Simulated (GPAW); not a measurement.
NbPS (Immm), S K edge of atom 3, with 2 Nb at 2.59 Å and 2 Nb at 2.61 Å (distorted tetrahedral, site symmetry mm2). Method: GPAW, LDA, excited-electron core hole (neutral cell), 12-atom cell with 5.8 Å between holes, 4×4×4 k points, dipole transitions, Gaussian full width 0.9 eV up to 4 eV, rising linearly to 3.5 eV at 25 eV.

```
Nb S P
1.0
    -1.71900    2.36250    5.94000
     1.71900   -2.36250    5.94000
     1.71900    2.36250   -5.94000
Nb S P
2 2 2
Direct
  0.62320 0.12320 0.50000
  0.37680 0.87680 0.50000
  0.21200 0.21200 0.00000
  0.78800 0.78800 0.00000
  0.76500 0.50000 0.26500
  0.23500 0.50000 0.73500
```

Energy from the lowest empty level; a common scale on which the isotropic spectrum has a mean of 1 over the first 20 eV.

```csv
E (eV),curve 1,curve 2,curve 3
-2.0,0.00,0.00,0.00
-1.0,0.00,0.00,0.00
0.0,0.57,0.31,0.24
1.0,1.39,0.92,0.92
2.0,2.06,1.76,2.59
3.0,1.91,0.68,2.18
4.0,0.94,0.46,0.87
5.0,0.47,0.46,0.43
6.0,0.43,0.73,0.62
7.0,0.56,0.86,0.79
8.0,0.75,1.04,1.13
9.0,1.01,1.15,0.99
10.0,1.42,1.07,0.96
11.0,1.38,1.11,1.06
12.0,1.22,1.01,0.92
13.0,1.20,0.92,0.77
14.0,0.92,0.86,0.82
15.0,0.67,0.81,0.95
16.0,0.66,0.92,1.07
17.0,0.77,1.11,1.11
18.0,0.85,1.16,1.02
19.0,0.87,1.05,0.94
20.0,0.94,0.93,0.95
21.0,1.09,0.91,0.98
22.0,1.16,0.96,0.98
23.0,1.13,1.02,0.93
24.0,1.07,1.02,0.87
25.0,1.00,1.00,0.84
26.0,0.92,0.94,0.83
27.0,0.86,0.87,0.86
28.0,0.83,0.80,0.91
29.0,0.85,0.74,0.96
30.0,0.89,0.71,1.00
31.0,0.97,0.71,1.00
```

Q: The curves are for the electric vector along different Cartesian axes of the cell as given, averaged over the symmetry-equivalent atoms. Which is which?

Curve 1: along y, main maxima 2.6 eV (2.14), 10.4 eV (1.49) and 22.1 eV (1.16). Curve 2: along x, main maxima 1.7 eV (1.93), 8.9 eV (1.15) and 17.7 eV (1.17). Curve 3: along z, main maxima 2.4 eV (2.78), 8.1 eV (1.13) and 16.8 eV (1.11). A K edge sees empty p states; the first features are S p mixed into the empty d states of the Nb neighbours, and the broad ones above probably into the cations' higher empty bands. Each direction probes the empty orbitals that point along it. The unit cell's mesh shows no gap over 0.35 eV. That is right for a metallic compound; for a small-gap or correlated insulator it would be the fault of the functional or of the assumed magnetic order, and the hole would be screened too well. The holes are only 5.8 Å apart, so the shape is probably not converged with cell size; no larger cell was run here.

Measured cost of the runs behind these results (GPAW, LDA, NbPS, cutoff 430 eV), all on 4 MPI ranks of AMD EPYC 9R14 (Zen 4), shared host:

| run | atoms | k-mesh | spectrum's k-mesh | empty bands | core hole | wall time |
| --- | --- | --- | --- | --- | --- | --- |
| SCF | 6 | 9×9×9 | – | – | – | 50 s |
| core-level spectrum | 12 | 3×3×3 | 4×4×4 | 138 | XCH | 61 s |

[Banner, clock and machine lines of the logs are left out without a mark of their own.]

[Logs are printed without paths, hosts, clocks, repeated set-up lines and the standing remarks that a program may print on its own settings, such as how far it seeks lower states.]

[Hosts, paths, dates, database ids (printed as entryN), source tags and the programs' standing remarks are cut or masked in the printed files.]

[Lists of maxima count a maximum above −3 eV only where it reaches 4 % of the highest in the window and stands out from its surroundings by 2 % of it (1.5 % where it reaches 55 %); shoulders and weaker maxima are passed over, and of the rest the first, up to two pre-edge ones and the few strongest are named.]
